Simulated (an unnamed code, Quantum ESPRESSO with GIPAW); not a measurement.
# Working through the 13C shielding tensor of C2HF

A GIPAW calculation (PBEsol, plane-wave PAW, Quantum ESPRESSO with GIPAW in a patched development version; no macroscopic shape term) gives this shielding tensor, in ppm and Cartesian axes, for one C site of C2HF (atom 13; CFC2; site symmetry 1):

```
    -30.70        5.07      -27.36
     34.40       -3.80        9.65
    -27.94        1.47       59.69
```

The cell is the C2/c form of a database entry, atoms relaxed, static and at 0 K.

Shifts follow from reference lines fitted to measured solids with this functional and these files. 13C: δ = (162.2 − σ), zero at TMS, fitted to 6 measured values, from C, KHCO3, Li2CO3, MgCO3, Na2CO3 and SiC, with a scatter of 0.77 ppm r.m.s., on σ without the shape term. Kinds of site that fitted badly were split off after the misses were seen, so the scatter is that of the points kept.

**Task.** Find the isotropic shielding, the principal values, span and skew, and the reduced anisotropy and asymmetry, and turn them into shifts.

1. The isotropic value is a third of the trace: (-30.70 − 3.80 + 59.69) / 3 = 8.4 ppm.

2. Line positions depend to first order on the symmetric part alone, (σ + σᵀ)/2. The antisymmetric part, at most 14.7 ppm here, drops out. Less the isotropic value, the symmetric part is

```
    -39.10       19.74      -27.65
     19.74      -12.20        5.56
    -27.65        5.56       51.29
```

3. For this traceless matrix D, let p = tr(D²)/6 = 1113 and q = det(D)/2 = 4474. With φ = arccos(q / p^(3/2)) / 3 = 27.69°, the eigenvalues are 2√p cos(φ + 120°·m): 59.1, -2.7 and -56.4. So σ11 = -48.0, σ22 = 5.7 and σ33 = 67.5 ppm.

4. Span Ω = σ33 − σ11 = 115.5 ppm. Skew κ = 3(σ_iso − σ22)/Ω = 0.07.

5. In the Haeberlen order, zz is the value farthest from σ_iso (67.5), yy the nearest (5.7). The reduced anisotropy is σ_zz − σ_iso = 59.1 ppm and η = (σ_yy − σ_xx)/(σ_zz − σ_iso) = 0.91.

6. On the shift scale δ = (162.2 − σ): δ_iso = 153.8 ppm, δ11 = 210.2, δ22 = 156.5, δ33 = 94.8 ppm. From the shielding alone, a static powder pattern of a rigid site has its edges at δ11 and δ33 and its peak at δ22; dipolar coupling to nearby protons would widen it unless decoupled. The line's scatter, 0.77 ppm, is the least error to expect on δ_iso.

Wall times in the study that this comes from, which may hold more runs than are used here (PBEsol, HC2F, 24 atoms, k-mesh 3×3×3, cutoff 55 Ry), all on 4 MPI ranks of Arm Neoverse V1, shared host:

| program | run | wall time |
| --- | --- | --- |
| Quantum ESPRESSO's pw.x | SCF | 72 s |
| Quantum ESPRESSO's gipaw.x | NMR shieldings | 14 min |

Each time is that of one step. Some steps read the files of earlier runs, which need not all be listed here.

[Banner, clock, file and message-heading lines were taken out of the pw.x and gipaw.x logs.]

[Logs are printed without paths, hosts, clocks, repeated set-up lines and the standing remarks that a program may print on its own settings, such as how far it seeks lower states.]

[Hosts, paths, dates, database ids (printed as entryN), source tags and the programs' standing remarks are cut or masked in the printed files.]

[This study's Quantum ESPRESSO runs used a patched development version (8.0dev).]
